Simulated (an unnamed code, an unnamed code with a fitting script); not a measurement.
**MoCl6 (P-31m): interlayer binding from LDA to RPA**

Wanted: interlayer binding of MoCl6 (P-31m), rung by rung, with cost.

Method: density functionals and EXX+RPA, plane waves, in the unnamed code.

## Step 1: The structure

The structure is trigonal, space group P-31m (No. 162). The conventional cell has a = 6.173 Å, b = 6.173 Å, c = 5.666 Å, α = 90.00°, β = 90.00°, γ = 120.00°. Mo has 6 Cl at 2.29 Å nearest. Cl has 1 Mo at 2.29 Å nearest. Farther neighbours and most contacts between anions are not listed.

The cell and positions are those that the Materials Project relaxed with its own functionals (PBE, PBE+U or r2SCAN), kept fixed. The program's search for lower electronic states was switched off, so nothing shows that the state found is the lowest.

## Step 2: Energy LDA

This step: DFT, LDA, plane waves, PAW.

File input.yaml:

```yaml
crystal:
  lattice:
    - [6.1734763146, 0.0, 0.0]
    - [-3.0867381573, 5.3463873181, 0.0]
    - [0.0, 0.0, 5.66591942]
  atoms:
    - { symbol: Mo, position: [0.0, 0.0, 0.5] }
    - { symbol: Cl, position: [0.30360714, 0.30360714, 0.26628799] }
    - { symbol: Cl, position: [1.0, 0.69639286, 0.26628799] }
    - { symbol: Cl, position: [0.69639286, 0.0, 0.26628799] }
    - { symbol: Cl, position: [1.0, 0.30360714, 0.73371201] }
    - { symbol: Cl, position: [0.30360714, 0.0, 0.73371201] }
    - { symbol: Cl, position: [0.69639286, 0.69639286, 0.73371201] }
kpoints:
  mp_grid: { grid: [6, 6, 4] }
hamiltonian:
  xc: lda
  pseudopotentials: { kind: paw, source: dft }
scf:
  occupations: { method: fixed }
  n_extra_bands: 6
  lower_state_search: "off"
  convergence: { dr2_threshold: 1.0e-09 }
output:
  eigenvalues: true
```

Started as:

```
$ dft run input.yaml --threads 4 --pin off --max-ram 18432MiB --backend cpu --events-out ev --progress --plain --runs-dir out
```

Numbers of over 12 decimals in the logs are rounded to 6 here.

Output:

```text
scf.n_extra_bands = 6 over 28 filled bands (N_el = 56.0): the run solves 34 bands
Engine: dft, aarch64-unknown-linux-gnu
Pseudopotentials: kind: paw
Pseudopotential: Mo, paw, valence charge 14, recommended cutoff 500 eV (normal), Mo.paw
Pseudopotential: Cl, paw, valence charge 7, recommended cutoff 660 eV (normal), Cl.paw
Functional definition: SPW92
  exchange = slater_x
  correlation = pw_c
Crystal: 7 atoms, lattice volume = 187.008 Å³
Basis set: ecut = 660 eV, 7253 PW (Γ)
Bands: 34, of which v1, the nominal top of the filled ones, is band 28 counted from 1 (27 counted from 0)
Symmetry: 12 space group operations
Space group: P-31m (ITA 162), of the structure as read, at distance tolerance 5.7e-5 Å
k-points: 24 of 144
Non-local potential: Mo, projectors of the file, l = 0: 3, l = 1: 3, l = 2: 2, l = 3: 2
Non-local potential: Cl, projectors of the file, l = 0: 2, l = 1: 2, l = 2: 2, l = 3: 1
PAW form: soft (Blöchl's): semilocal exchange-correlation on the pseudo side does not see the compensation charge
PAW frozen core: Mo, regenerated for the run's functional, and the local potential with it (the file was generated under x = pbe(κ = 0.804, μ = 0.219515), c = pbe(β = 0.066725))
PAW frozen core: Cl, regenerated for the run's functional, and the local potential with it (the file was generated under x = pbe(κ = 0.804, μ = 0.219515), c = pbe(β = 0.066725))
PAW one-centre angular grid: Mo, 590 points (default); XC on 64 Gauss nodes
PAW one-centre angular grid: Cl, 194 points (default); XC on 64 Gauss nodes
Initial density: superposition of atomic densities (chi_scale 0.1, normalization cell, long waves kept (reshape's long-wave potential 0.05 eV rms))
Initial wavefunctions: pseudopotential atomic-orbital guess
Functional: x = slater, c = lda
SCF iter   1: F=—  HF=-11113.499278 eV  |F-HF|=—  |Δ(HF+E_count)|=         —  Δρ=4.93e-2  dr2=4.64e0  ethr=3.10e-3  ⟨swp⟩=5.7  Hψ=3560  notcnv=0  defer=72
preconditioner: auto → Resta (q_TF=auto, 2.232 Å⁻¹)  ε∞=6.0  [insulator: Δε(μ)=0.666 eV  Ē_g=8.377 eV  n_scr=28 (ndim 8)  ℏωp=18.8 eV  f_vac=0.047  ε∞_Penn≈6.0]
SCF iter   2: F=—  HF=-11112.565356 eV  |F-HF|=—  |Δ(HF+E_count)|=   9.34e-1  Δρ=2.89e-2  dr2=1.05e0  ethr=3.10e-3  ⟨swp⟩=3.0  Hψ=1486  notcnv=0  defer=72
SCF iter   3: F=—  HF=-11112.380663 eV  |F-HF|=—  |Δ(HF+E_count)|=   1.85e-1  Δρ=1.56e-2  dr2=8.93e-1  ethr=1.88e-3  ⟨swp⟩=3.0  Hψ=1575  notcnv=0  defer=81
SCF iter   4: F=—  HF=-11112.252656 eV  |F-HF|=—  |Δ(HF+E_count)|=   1.28e-1  Δρ=3.43e-3  dr2=1.66e-2  ethr=1.60e-3  ⟨swp⟩=3.0  Hψ=1123  notcnv=0  defer=88
SCF iter   5: F=—  HF=-11112.255039 eV  |F-HF|=—  |Δ(HF+E_count)|=   2.38e-3  Δρ=1.73e-3  dr2=5.01e-3  ethr=2.97e-5  ⟨swp⟩=4.0  Hψ=1926  notcnv=0  defer=92
SCF iter   6: F=—  HF=-11112.253667 eV  |F-HF|=—  |Δ(HF+E_count)|=   1.37e-3  Δρ=2.45e-4  dr2=2.94e-4  ethr=8.95e-6  ⟨swp⟩=3.1  Hψ=1815  notcnv=0  defer=92
SCF iter   7: F=—  HF=-11112.253706 eV  |F-HF|=—  |Δ(HF+E_count)|=   3.90e-5  Δρ=1.76e-4  dr2=7.90e-5  ethr=5.25e-7  ⟨swp⟩=1.3  Hψ=882  notcnv=0  defer=87
SCF iter   8: F=—  HF=-11112.253693 eV  |F-HF|=—  |Δ(HF+E_count)|=   1.27e-5  Δρ=4.36e-5  dr2=4.83e-6  ethr=1.41e-7  ⟨swp⟩=2.7  Hψ=1257  notcnv=0  defer=62
SCF iter   9: F=—  HF=-11112.253714 eV  |F-HF|=—  |Δ(HF+E_count)|=   2.04e-5  Δρ=1.42e-5  dr2=6.46e-7  ethr=8.62e-9  ⟨swp⟩=2.0  Hψ=1252  notcnv=0  defer=24
SCF iter  10: F=—  HF=-11112.253714 eV  |F-HF|=—  |Δ(HF+E_count)|=   1.40e-7  Δρ=2.90e-6  dr2=2.78e-8  ethr=1.15e-9  ⟨swp⟩=2.8  Hψ=1377  notcnv=0  defer=24
SCF iter  11: F=-11112.253714 eV  HF=-11112.253714 eV  |F-HF|=1.62e-10  |Δ(HF+E_count)|=   9.27e-9  Δρ=4.60e-7  dr2=3.70e-10  ethr=1.79e-12  ⟨swp⟩=13.1  Hψ=4416  notcnv=0
SCF 1 converged in 11 iterations: F = -11112.253714 eV  dr2 = 3.70e-10
[...]
SCF converged after 11 iterations
Free energy (F): -11112.253714 eV
Harris-Foulkes:  -11112.253714 eV  (|F-HF|=1.62e-10)
Internal energy: -11112.253714 eV  (E = F + TS)
E sigma→0 (E₀):  -11112.253714 eV
Fermi energy:    1.658268 eV
--- Per-component energies (eV) ---
  E_band       = -478.648749
  E_kinetic    = 1501.991707
  E_local      = -4181.871734  (includes V_loc(G=0)·N_el)
  E_nonlocal   = 567.647298
  E_hartree    = 1347.307257
  E_xc         = -1060.120197
  E_vxc        = -1018.476259  (∫ρ·V_xc dr)
  E_paw        = -6578.708466  (= ΣΔE_a)
  E_vpaw       = -42.554583  (= ΣTr[D̂ρ^β])
  E_aug_tail   = 0.000088  (compensation charges beyond the density's cutoff)
  E_ewald      = -2710.118889
  E_core_change = 1.619223  (= ΣΔE_core)
  E_smearing   = -0.000000  (= −TS)
  E_closure    = 0.000000  (closes the sum)
  Σ components = -11112.253714   (vs F -11112.253714, Δ=0.00e0)
--- Band table (eV; the first three rows and the last of 24) ---
  k-point 0: bands = [... 24 lower, 1.2748, 1.4079, 1.4079, 1.5170, 2.6019, 3.1528, 3.1528, 5.9091, ... 2 higher]
  k-point 1: bands = [... 24 lower, 1.3319, 1.3319, 1.4281, 1.4281, 2.8429, 3.0716, 3.0716, 6.1210, ... 2 higher]
  k-point 2: bands = [... 24 lower, 1.3227, 1.3227, 1.3389, 1.3389, 2.9684, 2.9823, 2.9823, 6.3599, ... 2 higher]
  k-point 23: bands = [... 24 lower, 0.9026, 1.3784, 1.3784, 1.5574, 3.0716, 3.0716, 3.0781, 5.8648, ... 2 higher]
```

It took 6.5 s on 4 threads of Arm Neoverse V1, shared host; peak memory 0.78 GiB; 25 s of CPU time.

Total energy -11112.2537 eV.

## Step 3: Energy r2SCAN

The meta-GGA depends on the orbitals through the kinetic-energy density, which usually opens the gap somewhat.

This step: DFT, r2SCAN, plane waves, PAW.

Edit input.yaml of step 2 so:

```diff
@@ -16,3 +16,3 @@
 hamiltonian:
-  xc: lda
+  xc: r2scan
   pseudopotentials: { kind: paw, source: dft }
```

Output:

```text
[...]
Crystal: 7 atoms, lattice volume = 187.008 Å³
Basis set: ecut = 660 eV, 7253 PW (Γ), exchange–correlation on 216×216×192 points (64 copies of the dense FFT grid, shifted against one another)
Bands: 34, of which v1, the nominal top of the filled ones, is band 28 counted from 1 (27 counted from 0)
Symmetry: 12 space group operations
[...]
k-points: 24 of 144
[...]
--- Band table (eV; the first three rows and the last of 24) ---
  k-point 0: bands = [... 24 lower, 1.1104, 1.2130, 1.2130, 1.3295, 2.6664, 3.1809, 3.1809, 6.0141, ... 2 higher]
  k-point 1: bands = [... 24 lower, 1.1436, 1.1436, 1.2522, 1.2522, 2.8928, 3.0995, 3.0995, 6.2132, ... 2 higher]
  k-point 2: bands = [... 24 lower, 1.1299, 1.1299, 1.1842, 1.1842, 3.0099, 3.0099, 3.0250, 6.4330, ... 2 higher]
  k-point 23: bands = [... 24 lower, 0.7181, 1.2136, 1.2136, 1.3785, 3.0973, 3.0973, 3.1153, 5.9818, ... 2 higher]
[key lines of the parts left out:]
SCF converged after 11 iterations
Free energy (F): -11475.104540 eV
Fermi energy:    1.478141 eV
```

Wall time 11 s (4 threads); peak memory 1.3 GiB.

Total energy -11475.1045 eV.

## Step 4: Energy r2SCAN+rVV10

This step: DFT, r2SCAN with rVV10, plane waves, PAW.

Edit input.yaml of step 3 so:

```diff
@@ -18,2 +18,3 @@
   pseudopotentials: { kind: paw, source: dft }
+  dispersion: rvv10
 scf:
```

Output:

```text
[...]
Crystal: 7 atoms, lattice volume = 187.008 Å³
Basis set: ecut = 660 eV, 7253 PW (Γ), exchange–correlation on 240×240×216 points (64 copies of the dense FFT grid, shifted against one another)
Bands: 34, of which v1, the nominal top of the filled ones, is band 28 counted from 1 (27 counted from 0)
Symmetry: 12 space group operations
[...]
k-points: 24 of 144
[...]
--- Band table (eV; the first three rows and the last of 24) ---
  k-point 0: bands = [... 24 lower, 1.1053, 1.2109, 1.2109, 1.3275, 2.6543, 3.1745, 3.1745, 6.0032, ... 2 higher]
  k-point 1: bands = [... 24 lower, 1.1410, 1.1410, 1.2489, 1.2489, 2.8821, 3.0929, 3.0929, 6.2057, ... 2 higher]
  k-point 2: bands = [... 24 lower, 1.1274, 1.1274, 1.1798, 1.1798, 3.0028, 3.0028, 3.0140, 6.4299, ... 2 higher]
  k-point 23: bands = [... 24 lower, 0.7124, 1.2092, 1.2092, 1.3767, 3.0901, 3.0901, 3.1078, 5.9675, ... 2 higher]
[key lines of the parts left out:]
SCF converged after 11 iterations
Free energy (F): -11469.720288 eV
Fermi energy:    1.477051 eV
```

Run time: 21 s. Hardware: 4 threads; peak memory 1.6 GiB.

Total energy -11469.7203 eV.

## Step 5: Energy r2SCAN-D4

This step: DFT, r2SCAN with D4 dispersion, plane waves, PAW.

Edit input.yaml of step 4 so:

```diff
@@ -18,3 +18,3 @@
   pseudopotentials: { kind: paw, source: dft }
-  dispersion: rvv10
+  dispersion: d4
 scf:
```

Output:

```text
[...]
Crystal: 7 atoms, lattice volume = 187.008 Å³
Basis set: ecut = 660 eV, 7253 PW (Γ), exchange–correlation on 216×216×192 points (64 copies of the dense FFT grid, shifted against one another)
Bands: 34, of which v1, the nominal top of the filled ones, is band 28 counted from 1 (27 counted from 0)
Symmetry: 12 space group operations
[...]
k-points: 24 of 144
[...]
--- Band table (eV; the first three rows and the last of 24) ---
  k-point 0: bands = [... 24 lower, 1.1104, 1.2130, 1.2130, 1.3295, 2.6664, 3.1809, 3.1809, 6.0141, ... 2 higher]
  k-point 1: bands = [... 24 lower, 1.1436, 1.1436, 1.2522, 1.2522, 2.8928, 3.0995, 3.0995, 6.2132, ... 2 higher]
  k-point 2: bands = [... 24 lower, 1.1299, 1.1299, 1.1842, 1.1842, 3.0099, 3.0099, 3.0250, 6.4330, ... 2 higher]
  k-point 23: bands = [... 24 lower, 0.7181, 1.2136, 1.2136, 1.3785, 3.0973, 3.0973, 3.1153, 5.9818, ... 2 higher]
[key lines of the parts left out:]
SCF converged after 11 iterations
Free energy (F): -11475.664887 eV
Fermi energy:    1.478141 eV
```

It took 12 s on 4 threads; peak memory 1.3 GiB; 45 s of CPU time.

Total energy -11475.6649 eV.

## Step 6: Energy HSE06

The screened hybrid is the usual rung above semilocal functionals: a quarter of exact exchange, cut off beyond a few ångström.

This step: DFT, HSE06, plane waves, PAW.

Edit input.yaml of step 5 so:

```diff
@@ -14,7 +14,6 @@
 kpoints:
-  mp_grid: { grid: [6, 6, 4] }
+  mp_grid: { grid: [2, 2, 2] }
 hamiltonian:
-  xc: r2scan
+  xc: hse06
   pseudopotentials: { kind: paw, source: dft }
-  dispersion: d4
 scf:
```

Output:

```text
[...]
exact exchange: scf.exx.singularity resolves to wigner_seitz, which cuts the screened interaction at the faces of the exchange supercell's Wigner-Seitz cell, so that each pair interacts once, at the shortest of its separations (the periodic images that this leaves out come, for a point-like exchange hole, to about 0.001 eV on a filled level). The cut falls within the interaction's reach, and what an exchange supercel [...]
[...]
E sigma→0 (E₀):  -11443.261602 eV
Fermi energy:    0.912053 eV
[...]
--- Band table (eV) ---
  k-point 0: bands = [... 24 lower, 0.5966, 0.7544, 0.7544, 0.8795, 2.8418, 3.3768, 3.3768, 6.2772, ... 2 higher]
  k-point 1: bands = [... 24 lower, 0.6641, 0.6641, 0.6842, 0.6842, 3.1805, 3.1805, 3.2168, 6.7290, ... 2 higher]
  k-point 2: bands = [... 24 lower, 0.4928, 0.6226, 0.7158, 0.9121, 2.9331, 3.2119, 3.5725, 6.3387, ... 2 higher]
  k-point 3: bands = [... 24 lower, 0.3965, 0.5691, 0.6073, 0.7254, 2.9092, 3.2295, 3.6105, 6.1824, ... 2 higher]
[key lines of the parts left out:]
Free energy (F): -11443.261602 eV
```

The job ended after 23 s (4 threads; peak memory 2.8 GiB; 85 s of CPU time).

Total energy -11443.2616 eV.

## Step 7: Energy HSE06-D3(BJ)

This step: DFT, HSE06 with D3(BJ) dispersion, plane waves, PAW.

Edit input.yaml of step 6 so:

```diff
@@ -18,2 +18,3 @@
   pseudopotentials: { kind: paw, source: dft }
+  dispersion: d3bj
 scf:
```

Output:

```text
[...]
Crystal: 7 atoms, lattice volume = 187.008 Å³
Basis set: ecut = 660 eV, 7253 PW (Γ)
Bands: 34, of which v1, the nominal top of the filled ones, is band 28 counted from 1 (27 counted from 0)
Symmetry: 12 space group operations
[...]
k-points: 4 of 8
[...]
SCF iter   1: F=—  HF=-11440.410694 eV  |F-HF|=—  |Δ(HF+E_count)|=         —  Δρ=4.59e-2  dr2=3.12e0  ethr=1.00e-1  ⟨swp⟩=5.2  Hψ=393  notcnv=0
[...]
E sigma→0 (E₀):  -11444.856852 eV
Fermi energy:    0.912053 eV
[...]
--- Band table (eV) ---
  k-point 0: bands = [... 24 lower, 0.5966, 0.7544, 0.7544, 0.8795, 2.8418, 3.3768, 3.3768, 6.2772, ... 2 higher]
  k-point 1: bands = [... 24 lower, 0.6641, 0.6641, 0.6842, 0.6842, 3.1805, 3.1805, 3.2168, 6.7290, ... 2 higher]
  k-point 2: bands = [... 24 lower, 0.4928, 0.6226, 0.7158, 0.9121, 2.9331, 3.2119, 3.5725, 6.3387, ... 2 higher]
  k-point 3: bands = [... 24 lower, 0.3965, 0.5691, 0.6073, 0.7254, 2.9092, 3.2295, 3.6105, 6.1824, ... 2 higher]
[key lines of the parts left out:]
Free energy (F): -11444.856852 eV
```

It took 24 s on 4 threads; peak memory 2.8 GiB.

Total energy -11444.8569 eV.

## Step 8: Energy RPA

The RPA correlation energy is summed at several response cutoffs, since it converges slowly from above.

This step: EXX+RPA on LDA, plane waves, norm-conserving pseudopotentials.

input.yaml, the sections that differ from step 7:

```yaml
hamiltonian:
  xc: lda
  pseudopotentials: { kind: nc, xc_functional: pbe }
scf:
  occupations: { method: fixed }
  lower_state_search: "off"
  convergence: { dr2_threshold: 1.0e-09 }
output:
  rpa_energy:
    ecut_chi_ladder: [156, 182, 208, 234, 260]
    long_wavelength: optical_limit
    n_empty_bands: 629
basis:
  ecutwfc: 1088.45545
  xc_grid: 3
# crystal, kpoints: as in step 7
```

Output:

```text
[...]
Crystal: 7 atoms, lattice volume = 187.008 Å³
Basis set: ecut = 1088.45545 eV, 15283 PW (Γ), exchange–correlation on 216×216×192 points (27 copies of the dense FFT grid, shifted against one another)
Bands: 35, of which v1, the nominal top of the filled ones, is band 28 counted from 1 (27 counted from 0)
Symmetry: 12 space group operations
[...]
k-points: 4 of 8
[...]
SCF iter   1: F=—  HF=-4583.065507 eV  |F-HF|=—  |Δ(HF+E_count)|=         —  Δρ=3.55e-2  dr2=2.81e0  ethr=3.10e-3  ⟨swp⟩=5.0  Hψ=672  notcnv=0  defer=16
[...]
SCF iter  11: F=-4582.073535 eV  HF=-4582.073535 eV  |F-HF|=5.46e-11  |Δ(HF+E_count)|=  2.16e-10  Δρ=3.32e-7  dr2=2.41e-10  ethr=1.79e-12  ⟨swp⟩=14.5  Hψ=795  notcnv=0
SCF 1 converged in 11 iterations: F = -4582.073535 eV  dr2 = 2.41e-10
NSCF: frozen V_eff on 4 k-points
EXX+RPA screening: q 1/4 (q-point 3)
EXX+RPA screening: q 2/4 (q-point 4)
EXX+RPA screening: q 3/4 (q-point 2)
EXX+RPA screening: q 4/4 (q-point 1)
[...]
SCF converged after 11 iterations
Free energy (F): -4582.073535 eV
[...]
Internal energy: -4582.073535 eV  (E = F + TS)
E sigma→0 (E₀):  -4582.073535 eV
Fermi energy:    1.673350 eV
[...]
--- Band table (eV) ---
  k-point 0: bands = [... 24 lower, 1.3536, 1.4857, 1.4857, 1.6007, 2.6220, 3.1933, 3.1933, 5.9704, ... 3 higher]
  k-point 1: bands = [... 24 lower, 1.4011, 1.4011, 1.4137, 1.4137, 2.9995, 3.0227, 3.0227, 6.4313, ... 3 higher]
  k-point 2: bands = [... 24 lower, 1.2341, 1.3558, 1.4438, 1.6733, 2.7224, 3.0210, 3.4152, 6.0191, ... 3 higher]
  k-point 3: bands = [... 24 lower, 1.1386, 1.3309, 1.3587, 1.4813, 2.7175, 3.0488, 3.4298, 5.8627, ... 3 higher]
--- EXX+RPA: 2×2×2 mesh (4 irreducible q, 20/32 k–q pairs), 657 bands' worth read of 662 solved (the sum completed by the states above those read; Γ's head and wings end at those read), 28 occupied, 15 frequency nodes, the response taken to reach 917.9 eV, pair-density box ratio 4, q→0 included in E_x (Coulomb truncated on the Wigner–Seitz cell) and E_c (k·p head, wings) ---
  smallest occupied→empty transition 9.486e-1 eV, smallest direct gap 1.021e0 eV
  indirect gap at most 9.486e-1 eV, over 4 k-points of the mesh
  bands read: the sum over 657 bands ends inside a degenerate multiplet in 1 slot, whose members it reads at an even weight; the widest, k=0: bands 657 to 658 (counted from 1) at 1/2 each
  E_x                     =      -619.466593 eV
  E_xc[n_v+n_c], E_xc[n_v] =      -991.241109, -671.668493 eV (parent functional, the pass's orbitals; any nonlocal part keeps n_c)
  E_c ladder  E_cut^χ (eV)   ⟨N_G⟩      E_cut^sphere (eV)      E_c (eV)
                  156.00      826.4            155.87        -84.385860
                  182.00     1049.4            182.78        -87.290319
                  208.00     1280.6            208.74        -89.386166
                  234.00     1517.1            233.70        -90.942278
                  260.00     1776.6            259.65        -92.217480
  E_c(E_cut→∞)            =       -98.911706 ± 0.195276 eV  (E_cut^-3/2 fit over 5 rungs)
  S(q), 3 of 3 wave vectors   |q| (1/Å)       S_0(q)   S_0 (bands read)   S_RPA(q)   (top rung; structure_factors; the frequency nodes sum S_0 to within 7.2e-7)
    ( 0.0000,  0.0000,  0.5000)    0.55447     0.085207           0.085008   0.039239
    ( 0.0000,  0.5000,  0.0000)    0.58761     0.092203           0.091979   0.043706
    ( 0.0000,  0.5000,  0.5000)    0.80791     0.153670           0.153240   0.080467
  core–valence xc dropped  : E_EXX =     -4210.299019 eV   E_EXX+RPA =     -4309.210725 eV
  core–valence xc semilocal: E_EXX =     -4529.871635 eV   E_EXX+RPA =     -4628.783341 eV
```

Elapsed: 11 min, on 4 threads; peak memory 6.4 GiB.

This step gave:

| Quantity | Value |
| --- | --- |
| exact exchange energy | -619.4666 eV |
| RPA correlation energy | -98.9117 eV |

Extrapolated from these cutoffs, the correlation energy is -14.13 eV per atom (fit error 0.03); such a limit moves with the range of cutoffs.

RPA ladder, by row:

```
response cutoff (eV)  mean plane waves  sphere-equivalent cutoff (eV)  correlation energy (eV)
                 156             826.4                          155.9                   -84.39
                 182              1049                          182.8                   -87.29
                 208              1281                          208.7                   -89.39
                 234              1517                          233.7                   -90.94
                 260              1777                          259.6                   -92.22
```

[end of part 1 of 2]

[Paths, hosts, dates, memory and timing lines, banners, echoed tables and standing remarks are left out of the program output.]

[Logs are printed without paths, hosts, clocks, repeated set-up lines and the standing remarks that a program may print on its own settings, such as how far it seeks lower states.]

[Runs of the session that timed out or met a known fault of the program may be left out.]

[Hosts, paths, dates, database ids (printed as entryN), source tags and the programs' standing remarks are cut or masked in the printed files.]
